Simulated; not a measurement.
## The vacancy V_Al in AlN (P6_3mc) at charge 0

How does the lattice of AlN (P6_3mc) respond to V_Al at charge 0, and which states lie at the filling edge? The model is a cell of 96 host atoms with 1 Al taken out.

Calculated with an electronic-structure code; plane-wave PAW DFT, PBE; relaxation and single points of a defect supercell.

### 1. The structure

The cell holds 95 atoms: 47 Al and 48 N. Cell: a = 10.844 Å, b = 10.844 Å, c = 10.036 Å, α = 90.0°, β = 90.0°, γ = 120.0°. It derives from AlN (space group P6_3mc). Nearest the centre at fractional (0.667, 0.667, 0.500): N81 at 1.90 Å, N82 at 1.90 Å, N83 at 1.90 Å, N91 at 1.91 Å, Al73 at 3.09 Å, Al74 at 3.09 Å, Al75 at 3.09 Å, Al84 at 3.09 Å.

Screening for the image-charge correction: ε∞ = (4.48, 4.48, 4.70), ε0 = (8.29, 8.29, 9.84), from a response run on this crystal (DFPT, PBE) at that run's own cell.

The cell's shortest repeat is 10.0 Å.

Spin is on, and the cell's moment is fixed at 3 μB.

### 2. Relaxation, PBE

Random displacements of about 0.05 Å break the site symmetry at the start, so that the relaxation can reach a distorted minimum if there is one. Forces are taken at the zone centre alone. The moment is locked at 3 μB to get this spin state; other moments, where tried, are runs of their own.

The input, q0_M3.relax_smeared/input.yaml:

```yaml
crystal:
  lattice:
    - [9.39088498, 5.42182997, 0.0]
    - [-9.39088498, 5.42182997, 0.0]
    - [0.0, 0.0, 10.03558267]
  atoms:
    - { symbol: Al, position: [0.0, 0.16666667, 0.25010949] }
    - { symbol: Al, position: [0.16666667, 0.0, 0.25010949] }
    - { symbol: Al, position: [0.33333333, 0.33333333, 0.25010949] }
    - { symbol: Al, position: [0.0, 0.33333333, 0.50010948] }
    - { symbol: Al, position: [0.16666667, 0.16666667, 0.50010948] }
    - { symbol: Al, position: [0.33333333, 0.0, 0.50010948] }
    - { symbol: "N", position: [0.0, 0.33333333, 0.19088552] }
    - { symbol: "N", position: [0.16666667, 0.16666667, 0.19088552] }
    - { symbol: "N", position: [0.33333333, 0.0, 0.19088552] }
    - { symbol: "N", position: [0.0, 0.16666667, 0.44088552] }
    - { symbol: "N", position: [0.16666667, 0.0, 0.44088552] }
    - { symbol: "N", position: [0.33333333, 0.33333333, 0.44088552] }
    - { symbol: Al, position: [0.0, 0.16666667, 0.75010949] }
    - { symbol: Al, position: [0.16666667, 0.0, 0.75010949] }
    - { symbol: Al, position: [0.33333333, 0.33333333, 0.75010949] }
    - { symbol: Al, position: [0.0, 0.33333333, 1.00010948] }
    - { symbol: Al, position: [0.16666667, 0.16666667, 1.00010948] }
    - { symbol: Al, position: [0.33333333, 0.0, 1.00010948] }
    - { symbol: "N", position: [0.0, 0.33333333, 0.69088552] }
    - { symbol: "N", position: [0.16666667, 0.16666667, 0.69088552] }
    - { symbol: "N", position: [0.33333333, 0.0, 0.69088552] }
    - { symbol: "N", position: [0.0, 0.16666667, 0.94088552] }
    - { symbol: "N", position: [0.16666667, 0.0, 0.94088552] }
    - { symbol: "N", position: [0.33333333, 0.33333333, 0.94088552] }
    - { symbol: Al, position: [0.0, 0.66666667, 0.25010949] }
    - { symbol: Al, position: [0.16666667, 0.5, 0.25010949] }
    - { symbol: Al, position: [0.33333333, 0.83333333, 0.25010949] }
    - { symbol: Al, position: [0.0, 0.83333333, 0.50010948] }
    - { symbol: Al, position: [0.16666667, 0.66666667, 0.50010948] }
    - { symbol: Al, position: [0.33333333, 0.5, 0.50010948] }
    - { symbol: "N", position: [0.0, 0.83333333, 0.19088552] }
    - { symbol: "N", position: [0.16666667, 0.66666667, 0.19088552] }
    - { symbol: "N", position: [0.33333333, 0.5, 0.19088552] }
    - { symbol: "N", position: [0.0, 0.66666667, 0.44088552] }
    - { symbol: "N", position: [0.16666667, 0.5, 0.44088552] }
    - { symbol: "N", position: [0.33333333, 0.83333333, 0.44088552] }
    - { symbol: Al, position: [0.0, 0.66666667, 0.75010949] }
    - { symbol: Al, position: [0.16666667, 0.5, 0.75010949] }
    - { symbol: Al, position: [0.33333333, 0.83333333, 0.75010949] }
    - { symbol: Al, position: [0.0, 0.83333333, 1.00010948] }
    - { symbol: Al, position: [0.16666667, 0.66666667, 1.00010948] }
    - { symbol: Al, position: [0.33333333, 0.5, 1.00010948] }
    - { symbol: "N", position: [0.0, 0.83333333, 0.69088552] }
    - { symbol: "N", position: [0.16666667, 0.66666667, 0.69088552] }
    - { symbol: "N", position: [0.33333333, 0.5, 0.69088552] }
    - { symbol: "N", position: [0.0, 0.66666667, 0.94088552] }
    - { symbol: "N", position: [0.16666667, 0.5, 0.94088552] }
    - { symbol: "N", position: [0.33333333, 0.83333333, 0.94088552] }
    - { symbol: Al, position: [0.5, 0.16666667, 0.25010949] }
    - { symbol: Al, position: [0.66666667, 0.0, 0.25010949] }
    - { symbol: Al, position: [0.83333333, 0.33333333, 0.25010949] }
    - { symbol: Al, position: [0.5, 0.33333333, 0.50010948] }
    - { symbol: Al, position: [0.66666667, 0.16666667, 0.50010948] }
    - { symbol: Al, position: [0.83333333, 0.0, 0.50010948] }
    - { symbol: "N", position: [0.5, 0.33333333, 0.19088552] }
    - { symbol: "N", position: [0.66666667, 0.16666667, 0.19088552] }
    - { symbol: "N", position: [0.83333333, 0.0, 0.19088552] }
    - { symbol: "N", position: [0.5, 0.16666667, 0.44088552] }
    - { symbol: "N", position: [0.66666667, 0.0, 0.44088552] }
    - { symbol: "N", position: [0.83333333, 0.33333333, 0.44088552] }
    - { symbol: Al, position: [0.5, 0.16666667, 0.75010949] }
    - { symbol: Al, position: [0.66666667, 0.0, 0.75010949] }
    - { symbol: Al, position: [0.83333333, 0.33333333, 0.75010949] }
    - { symbol: Al, position: [0.5, 0.33333333, 1.00010948] }
    - { symbol: Al, position: [0.66666667, 0.16666667, 1.00010948] }
    - { symbol: Al, position: [0.83333333, 0.0, 1.00010948] }
    - { symbol: "N", position: [0.5, 0.33333333, 0.69088552] }
    - { symbol: "N", position: [0.66666667, 0.16666667, 0.69088552] }
    - { symbol: "N", position: [0.83333333, 0.0, 0.69088552] }
    - { symbol: "N", position: [0.5, 0.16666667, 0.94088552] }
    - { symbol: "N", position: [0.66666667, 0.0, 0.94088552] }
    - { symbol: "N", position: [0.83333333, 0.33333333, 0.94088552] }
    - { symbol: Al, position: [0.5, 0.66666667, 0.25010949] }
    - { symbol: Al, position: [0.66666667, 0.5, 0.25010949] }
    - { symbol: Al, position: [0.83333333, 0.83333333, 0.25010949] }
    - { symbol: Al, position: [0.5, 0.83333333, 0.50010948] }
    - { symbol: Al, position: [0.83333333, 0.5, 0.50010948] }
    - { symbol: "N", position: [0.5, 0.83333333, 0.19088552] }
    - { symbol: "N", position: [0.66666667, 0.66666667, 0.19088552] }
    - { symbol: "N", position: [0.83333333, 0.5, 0.19088552] }
    - { symbol: "N", position: [0.5, 0.66666667, 0.44088552] }
    - { symbol: "N", position: [0.66666667, 0.5, 0.44088552] }
    - { symbol: "N", position: [0.83333333, 0.83333333, 0.44088552] }
    - { symbol: Al, position: [0.5, 0.66666667, 0.75010949] }
    - { symbol: Al, position: [0.66666667, 0.5, 0.75010949] }
    - { symbol: Al, position: [0.83333333, 0.83333333, 0.75010949] }
    - { symbol: Al, position: [0.5, 0.83333333, 1.00010948] }
    - { symbol: Al, position: [0.66666667, 0.66666667, 1.00010948] }
    - { symbol: Al, position: [0.83333333, 0.5, 1.00010948] }
    - { symbol: "N", position: [0.5, 0.83333333, 0.69088552] }
    - { symbol: "N", position: [0.66666667, 0.66666667, 0.69088552] }
    - { symbol: "N", position: [0.83333333, 0.5, 0.69088552] }
    - { symbol: "N", position: [0.5, 0.66666667, 0.94088552] }
    - { symbol: "N", position: [0.66666667, 0.5, 0.94088552] }
    - { symbol: "N", position: [0.83333333, 0.83333333, 0.94088552] }
  host:
    repeats: [2, 2, 2]
    atoms:
      - { symbol: Al, position: [0.0, 0.33333333, 0.50021897] }
      - { symbol: Al, position: [0.33333333, 0.0, 0.50021897] }
      # ... 10 more atoms of the perfect host
basis:
  ecutwfc: 420
  xc_grid: 2
hamiltonian:
  xc: pbe
kpoints:
  mp_grid: { grid: [1, 1, 1] }
magnetization:
  spin_polarized: true
  initial_magnetization: 3
  spin_locking: { lock_magnetization: hard }
scf:
  occupations: { method: fermi_dirac, width: 0.01 }
  max_iter: 80
output:
  forces: true
  charged_corrections:
    epsilon: [4.48, 4.48, 4.7]
    static_epsilon: [8.29, 8.29, 9.84]
    defect_position: [0.666667, 0.666667, 0.500109]
relax:
  f_tol: 0.01
  max_steps: 80
  random_displacement: { amplitude: 0.05, seed: 7796 }
checkpoint:
  write: "../q0_M3.relax_smeared.run"
  compress: false
  write_wavefunctions: true
  write_every: 100000
```

Started as:

```console
$ dft run input.yaml --threads 4 --pin off --max-ram 9420MiB --backend cpu --events-out ev --progress --plain --runs-dir out
```

Numbers of over 12 decimals in the logs are rounded to 6 here.

Output:

```text
[... repeated set-up lines and file paths are left out, and long positions are rounded to six places ...]
Engine: dft, aarch64-unknown-linux-gnu
Pseudopotentials: kind: paw
Pseudopotential: Al, paw, valence charge 3, recommended cutoff 420 eV (normal), Al.paw
Pseudopotential: N, paw, valence charge 5, recommended cutoff 420 eV (normal), N.paw
Functional definition: PBE
  parameter kappa = 0.804
  parameter beta = 0.066725
  exchange = pbe_x(kappa = kappa, mu = beta*pi^2/3)
  correlation = pbe_c(beta = beta)
Crystal: 95 atoms, lattice volume = 1021.939 Å³
Basis set: ecut = 420 eV, 20001 PW (Γ), exchange–correlation on 150×150×144 points (8 copies of the dense FFT grid, shifted against one another)
Bands: 287, of which v1, the nominal top of the filled ones, is band 191 counted from 1 (190 counted from 0)
Symmetry: 1 space group operations
k-points: 1
Non-local potential: Al, projectors of the file, l = 0: 2, l = 1: 2, l = 2: 1
Non-local potential: N, projectors of the file, l = 0: 2, l = 1: 2, l = 2: 1
PAW form: soft (Blöchl's): semilocal exchange-correlation on the pseudo side does not see the compensation charge
PAW one-centre angular grid: Al, 110 points (default); XC on 64 Gauss nodes
PAW one-centre angular grid: N, 110 points (default); XC on 64 Gauss nodes
Initial density: superposition of atomic densities (chi_scale 0.1, normalization cell, long waves kept (reshape's long-wave potential 0.17 eV rms))
Starting moments: Σ|m| = 3 μB on 95 of 95 sites
Initial wavefunctions: pseudopotential atomic-orbital guess
Functional: x = pbe(κ = 0.804, μ = 0.219515), c = pbe(β = 0.066725)
SCF iter   1: F=—  HF=-43879.348279 eV  |F-HF|=—  |Δ(HF+E_count)|=         —  Δρ=6.97e-2 (↑6.80e-2 ↓6.97e-2)  dr2=2.29e2  dr2_m=1.54e0  M=3.000 μB ∫|m|=3.049 μB  β_m=0.30  ethr=3.10e-3  ⟨swp⟩=6.0  Hψ=2270  notcnv=0  defer=108
preconditioner: auto → Resta (q_TF=auto, 2.315 Å⁻¹)  ε∞=3.7  [insulator: Δε(μ)=0.974 eV  Ē_g=13.892 eV  σ=0.010 eV  W_gap=1.00  n_scr=210 (ndim 8)  ℏωp=22.7 eV  f_vac=0.000  D(μ)=0.00/eV (n_scr^D=0)  ε∞_Penn≈3.7]
spin=Collinear: Resta preconditioning applied to the charge; magnetization (m = ρ↑ − ρ↓) channel mixes plain (no charge-response kernel on spin).
SCF iter   2: F=—  HF=-43827.695941 eV  |F-HF|=—  |Δ(HF+E_count)|=    5.17e1  Δρ=3.39e-2 (↑3.28e-2 ↓3.39e-2)  dr2=5.29e1  dr2_m=7.21e-1  M=3.000 μB ∫|m|=3.035 μB  β_m=0.43  ethr=3.10e-3  ⟨swp⟩=2.0  Hψ=1056  notcnv=0  defer=180
SCF iter   3: F=—  HF=-43814.540741 eV  |F-HF|=—  |Δ(HF+E_count)|=    1.32e1  Δρ=1.44e-2 (↑1.40e-2 ↓1.44e-2)  dr2=4.43e0  dr2_m=1.21e-1  M=3.000 μB ∫|m|=3.104 μB  β_m=0.69  ethr=3.10e-3  ⟨swp⟩=2.0  Hψ=908  notcnv=0  defer=180
SCF iter   4: F=—  HF=-43814.312507 eV  |F-HF|=—  |Δ(HF+E_count)|=   2.28e-1  Δρ=3.34e-3 (↑2.54e-3 ↓3.34e-3)  dr2=3.95e-1  dr2_m=7.95e-3  M=3.000 μB ∫|m|=3.211 μB  β_m=0.59  ethr=1.16e-3  ⟨swp⟩=2.0  Hψ=686  notcnv=0  defer=180
SCF iter   5: F=—  HF=-43814.276459 eV  |F-HF|=—  |Δ(HF+E_count)|=   3.60e-2  Δρ=1.00e-3 (↑9.19e-4 ↓1.00e-3)  dr2=3.39e-2  dr2_m=6.08e-4  M=3.000 μB ∫|m|=3.222 μB  β_m=0.66  ethr=1.04e-4  ⟨swp⟩=2.5  Hψ=722  notcnv=0  defer=180
SCF iter   6: F=—  HF=-43814.292627 eV  |F-HF|=—  |Δ(HF+E_count)|=   1.62e-2  Δρ=4.31e-4 (↑3.58e-4 ↓4.31e-4)  dr2=5.61e-3  dr2_m=9.90e-5  M=3.000 μB ∫|m|=3.231 μB  β_m=0.79  ethr=8.91e-6  ⟨swp⟩=2.0  Hψ=710  notcnv=0  defer=180
SCF iter   7: F=—  HF=-43814.296961 eV  |F-HF|=—  |Δ(HF+E_count)|=   4.33e-3  Δρ=3.91e-4 (↑2.52e-4 ↓3.91e-4)  dr2=5.26e-3  dr2_m=1.10e-4  M=3.000 μB ∫|m|=3.233 μB  β_m=0.64  ethr=1.47e-6  ⟨swp⟩=2.0  Hψ=739  notcnv=0  defer=180
SCF iter   8: F=—  HF=-43814.296469 eV  |F-HF|=—  |Δ(HF+E_count)|=   4.92e-4  Δρ=6.65e-5 (↑5.36e-5 ↓6.65e-5)  dr2=1.60e-4  dr2_m=3.53e-6  M=3.000 μB ∫|m|=3.234 μB  β_m=0.69  ethr=1.38e-6  ⟨swp⟩=2.0  Hψ=711  notcnv=0  defer=180
SCF iter   9: F=—  HF=-43814.297583 eV  |F-HF|=—  |Δ(HF+E_count)|=   1.11e-3  Δρ=3.57e-5 (↑3.29e-5 ↓3.57e-5)  dr2=4.95e-5  dr2_m=7.60e-7  M=3.000 μB ∫|m|=3.234 μB  β_m=0.66  ethr=4.20e-8  ⟨swp⟩=2.0  Hψ=888  notcnv=0  defer=180
SCF iter  10: F=-43814.297584 eV  HF=-43814.297584 eV  |F-HF|=1.95e-8  |Δ(HF+E_count)|=   1.64e-6  Δρ=7.79e-6 (↑6.63e-6 ↓7.79e-6)  dr2=1.57e-6  dr2_m=6.61e-8  M=3.000 μB ∫|m|=3.234 μB  ethr=6.56e-10  ⟨swp⟩=2.5  Hψ=1689  notcnv=0
SCF 1 converged in 10 iterations: F = -43814.297584 eV  dr2 = 1.57e-6
  greatest PAW one-centre occupation: 0.811 electrons in one spin orbital (limit 2), on the N atom at site 90 (counted from 0), in its partial waves of l = 0
relax step   1: F+E_penalty+E_count = -43814.29758428 eV  Δ(F+E_penalty+E_count) = +0.000e0 eV  max|allowed force component| = 1.981e0 eV/Å  Δτ_max = 0.0000 Å  (10 SCF iters, dr2 threshold 2.50e-6 eV, accepted)
[... the SCF cycles and remarks between the steps are left out from here to the last step ...]
relax step   2: F+E_penalty+E_count = -43816.37994067 eV  Δ(F+E_penalty+E_count) = -2.082e0 eV  max|allowed force component| = 1.031e0 eV/Å  Δτ_max = 0.1620 Å  (7 SCF iters, dr2 threshold 1.00e-4 eV, accepted)
relax step   3: F+E_penalty+E_count = -43817.19630556 eV  Δ(F+E_penalty+E_count) = -8.164e-1 eV  max|allowed force component| = 1.080e-1 eV/Å  Δτ_max = 0.0637 Å  (7 SCF iters, dr2 threshold 6.64e-5 eV, accepted)
relax step   4: F+E_penalty+E_count = -43817.20130197 eV  Δ(F+E_penalty+E_count) = -4.996e-3 eV  max|allowed force component| = 2.462e-2 eV/Å  Δτ_max = 0.0174 Å  (7 SCF iters, dr2 threshold 7.29e-7 eV, accepted)
relax step   5: F+E_penalty+E_count = -43817.20166543 eV  Δ(F+E_penalty+E_count) = -3.635e-4 eV  max|allowed force component| = 1.505e-2 eV/Å  Δτ_max = 0.0045 Å  (6 SCF iters, accepted)
SCF iter   1: F=—  HF=-43817.200632 eV  |F-HF|=—  |Δ(HF+E_count)|=         —  Δρ=1.05e-4 (↑4.41e-5 ↓1.05e-4)  dr2=1.07e-4  dr2_m=3.20e-5  M=3.000 μB ∫|m|=3.233 μB  β_m=0.30  ethr=1.56e-7  ⟨swp⟩=4.0  Hψ=1299  notcnv=0  defer=180
SCF iter   2: F=—  HF=-43817.200626 eV  |F-HF|=—  |Δ(HF+E_count)|=   5.72e-6  Δρ=6.36e-5 (↑3.18e-5 ↓6.36e-5)  dr2=2.30e-5  dr2_m=1.45e-5  M=3.000 μB ∫|m|=3.233 μB  β_m=0.44  ethr=2.80e-8  ⟨swp⟩=2.0  Hψ=808  notcnv=0  defer=180
SCF iter   3: F=—  HF=-43817.201699 eV  |F-HF|=—  |Δ(HF+E_count)|=   1.07e-3  Δρ=2.84e-5 (↑1.28e-5 ↓2.84e-5)  dr2=5.75e-6  dr2_m=3.12e-6  M=3.000 μB ∫|m|=3.233 μB  β_m=0.50  ethr=6.05e-9  ⟨swp⟩=2.0  Hψ=759  notcnv=0  defer=180
SCF iter   4: F=—  HF=-43817.201703 eV  |F-HF|=—  |Δ(HF+E_count)|=   4.21e-6  Δρ=6.12e-6 (↑3.80e-6 ↓6.12e-6)  dr2=3.18e-7  dr2_m=1.16e-7  M=3.000 μB ∫|m|=3.233 μB  β_m=0.74  ethr=1.51e-9  ⟨swp⟩=2.0  Hψ=772  notcnv=0  defer=180
SCF iter   5: F=-43817.201703 eV  HF=-43817.201704 eV  |F-HF|=4.58e-8  |Δ(HF+E_count)|=   2.17e-7  Δρ=1.46e-6 (↑1.12e-6 ↓1.46e-6)  dr2=6.53e-8  dr2_m=2.90e-9  M=3.000 μB ∫|m|=3.233 μB  ethr=2.62e-11  ⟨swp⟩=4.0  Hψ=1637  notcnv=0
SCF 6 converged in 5 iterations: F = -43817.201703 eV  dr2 = 6.53e-8
relax step   6: F+E_penalty+E_count = -43817.20170347 eV  Δ(F+E_penalty+E_count) = -3.804e-5 eV  max|allowed force component| = 2.535e-3 eV/Å  Δτ_max = 0.0029 Å  (5 SCF iters, accepted)
NSCF: frozen V_eff on 1 k-points
the band table was solved once a step of the walk had ended and its energy, with any forces and stress, was formed, with the checks that follow a solve (2854 applications of the Hamiltonian). They found nothing against the state; [...]
SCF converged after 5 iterations
Magnetization: 3.0000 μB (192.0000 up, 189.0000 down)
Absolute magnetization: 3.2390 μB (∫|ρ↑−ρ↓|, with the PAW one-centre terms)
Spin contamination: 0.0145 ħ² per cell (⟨S²⟩ above its minimum at these occupations)
Per-site moments (μB) at R_I (Å): [(-1.141343832876619e-5, 0.784041), (-1.1388848366861823e-5, 0.784048), (4.344519830033228e-5, 0.783942), [... 92 left out ...]
Free energy (F): -43817.201703 eV
Harris-Foulkes:  -43817.201704 eV  (|F-HF|=4.58e-8)
Internal energy: -43817.201703 eV  (E = F + TS)
E sigma→0 (E₀):  -43817.201703 eV
Fermi energy:    7.204345 (↑ 8.799274, ↓ 7.203307) eV
--- Per-component energies (eV) ---
  E_band       = 587.855799
  E_kinetic    = 7584.402107
  E_local      = -11044.825558  (includes V_loc(G=0)·N_el)
  E_nonlocal   = 2646.278238
  E_hartree    = 3820.686828
  E_xc         = -4832.682902
  E_vxc        = -5132.308034  (∫ρ·V_xc dr)
  E_paw        = -28094.557515  (= ΣΔE_a)
  E_vpaw       = -1107.065310  (= ΣTr[D̂ρ^β])
  E_aug_tail   = 0.004677  (compensation charges beyond the density's cutoff)
  E_ewald      = -13896.507577
  E_smearing   = -0.000000  (= −TS)
  E_closure    = 0.000000  (closes the sum)
  Σ components = -43817.201703   (vs F -43817.201703, Δ=0.00e0)
--- Forces (eV/Å), atoms counted from 1 ---
  atom   1  Al    -0.00006908    -0.00011833     0.00003746
  atom   2  Al     0.00018591    -0.00036301    -0.00029050
  [... 70 atoms left out ...]
  atom  73  Al    -0.00048057    -0.00034709    -0.00103944
  atom  74  Al     0.00047673    -0.00028738    -0.00131267
  atom  75  Al     0.00032327     0.00048280    -0.00100479
  [... 5 atoms left out ...]
  atom  81  N     -0.00027981    -0.00037727    -0.00026836
  atom  82  N      0.00062868    -0.00014228    -0.00013764
  atom  83  N      0.00028619     0.00052756    -0.00000426
  atom  84  Al     0.00139293     0.00102020     0.00088955
  atom  85  Al    -0.00143917     0.00120581     0.00090372
  atom  86  Al    -0.00020359    -0.00203301     0.00118916
  [... 4 atoms left out ...]
  atom  91  N      0.00030666    -0.00010322    -0.00164977
  [... 4 atoms left out ...]
  max |Σ_I F_I| component: 5.99e-4 eV/Å
--- Band table (eV) ---
  k-point 0 ↑: bands = ["-8.3237", "-7.5065", "-7.4562", "-7.4139", [... 279 left out ...] "16.9380", "17.0946", "17.2478", "17.3624"]
  k-point 0 ↓: bands = ["-8.2869", "-7.4481", "-7.4370", "-7.3848", [... 279 left out ...] "16.9751", "17.1380", "17.2935", "17.4084"]
--- Relaxed structure (6 steps of the walk, 6 accepted, 0 SCFs on fresh bases) ---
  F+E_penalty+E_count = -43817.20170347 eV   max|allowed force component| = 2.535e-3 eV/Å
  atoms:
    - { symbol: Al, position: [-0.000714, 0.166315, 0.249541] }
    - { symbol: Al, position: [0.166146, -0.000545, 0.249542] }
    [... 70 atoms left out ...]
    - { symbol: Al, position: [0.500990, 0.666866, 0.247421] }
    - { symbol: Al, position: [0.666696, 0.501161, 0.247425] }
    - { symbol: Al, position: [0.832403, 0.832573, 0.247419] }
    [... 5 atoms left out ...]
    - { symbol: N, position: [0.481736, 0.666866, 0.434359] }
    - { symbol: N, position: [0.666695, 0.481911, 0.434361] }
    - { symbol: N, position: [0.851656, 0.851826, 0.434357] }
    - { symbol: Al, position: [0.497680, 0.666863, 0.748531] }
    - { symbol: Al, position: [0.666694, 0.497848, 0.748530] }
    - { symbol: Al, position: [0.835712, 0.835879, 0.748530] }
    [... 4 atoms left out ...]
    - { symbol: N, position: [0.666695, 0.666865, 0.711975] }
    [... 4 atoms left out ...]
```

It took 84 s on 4 threads of Arm Neoverse V1, shared host; peak memory 1.9 GiB.

Relaxation path:

```
step  energy less that of the first step (eV)  largest force component (eV/Å)
   1                                   0.0000                          1.9815
   2                                  -2.0824                          1.0310
   3                                  -2.8987                          0.1080
   4                                  -2.9037                          0.0246
   5                                  -2.9041                          0.0151
   6                                  -2.9041                          0.0025
```

The atoms that moved most (Å, from the sites as typed, ahead of the random displacement, the mean shift of all atoms taken out):

| atom | dx | dy | dz | length |
| --- | --- | --- | --- | --- |
| N91 | 0.000 | 0.000 | 0.216 | 0.216 |
| N83 | 0.000 | 0.198 | -0.061 | 0.207 |
| N81 | -0.172 | -0.099 | -0.061 | 0.207 |
| N82 | 0.172 | -0.099 | -0.061 | 0.207 |
| Al88 | 0.000 | 0.000 | -0.036 | 0.036 |
| Al28 | 0.029 | 0.000 | 0.016 | 0.034 |
| Al54 | -0.029 | 0.000 | 0.016 | 0.033 |
| Al30 | 0.014 | -0.025 | 0.016 | 0.033 |

The largest force component ends at 0.0025 eV/Å, within the tolerance of 0.01 eV/Å. The energy fell by 2.90 eV, counted from the randomly displaced start.

Neighbours of the ideal centre at the end:

```
atom  distance (Å)
 N82         2.109
 N81         2.112
 N83         2.113
 N91         2.126
Al85         3.093
Al84         3.095
Al86         3.095
Al74         3.107
Al73         3.108
Al75         3.109
 N79         3.128
Al52         3.143
Al77         3.144
Al30         3.145
Al28         3.146
Al76         3.147
```

[end of part 1 of 3]

[Logs are printed without paths, hosts, clocks, repeated set-up lines and the standing remarks that a program may print on its own settings, such as how far it seeks lower states.]

[Hosts, paths, dates, database ids (printed as entryN), source tags and the programs' standing remarks are cut or masked in the printed files.]

[A defect's name tells the site on which it was built; relaxed atoms can leave that site.]

[For some hosts the program warned that the k-mesh of the response run may be too coarse for force constants and the static dielectric constant; such warnings are not shown here.]
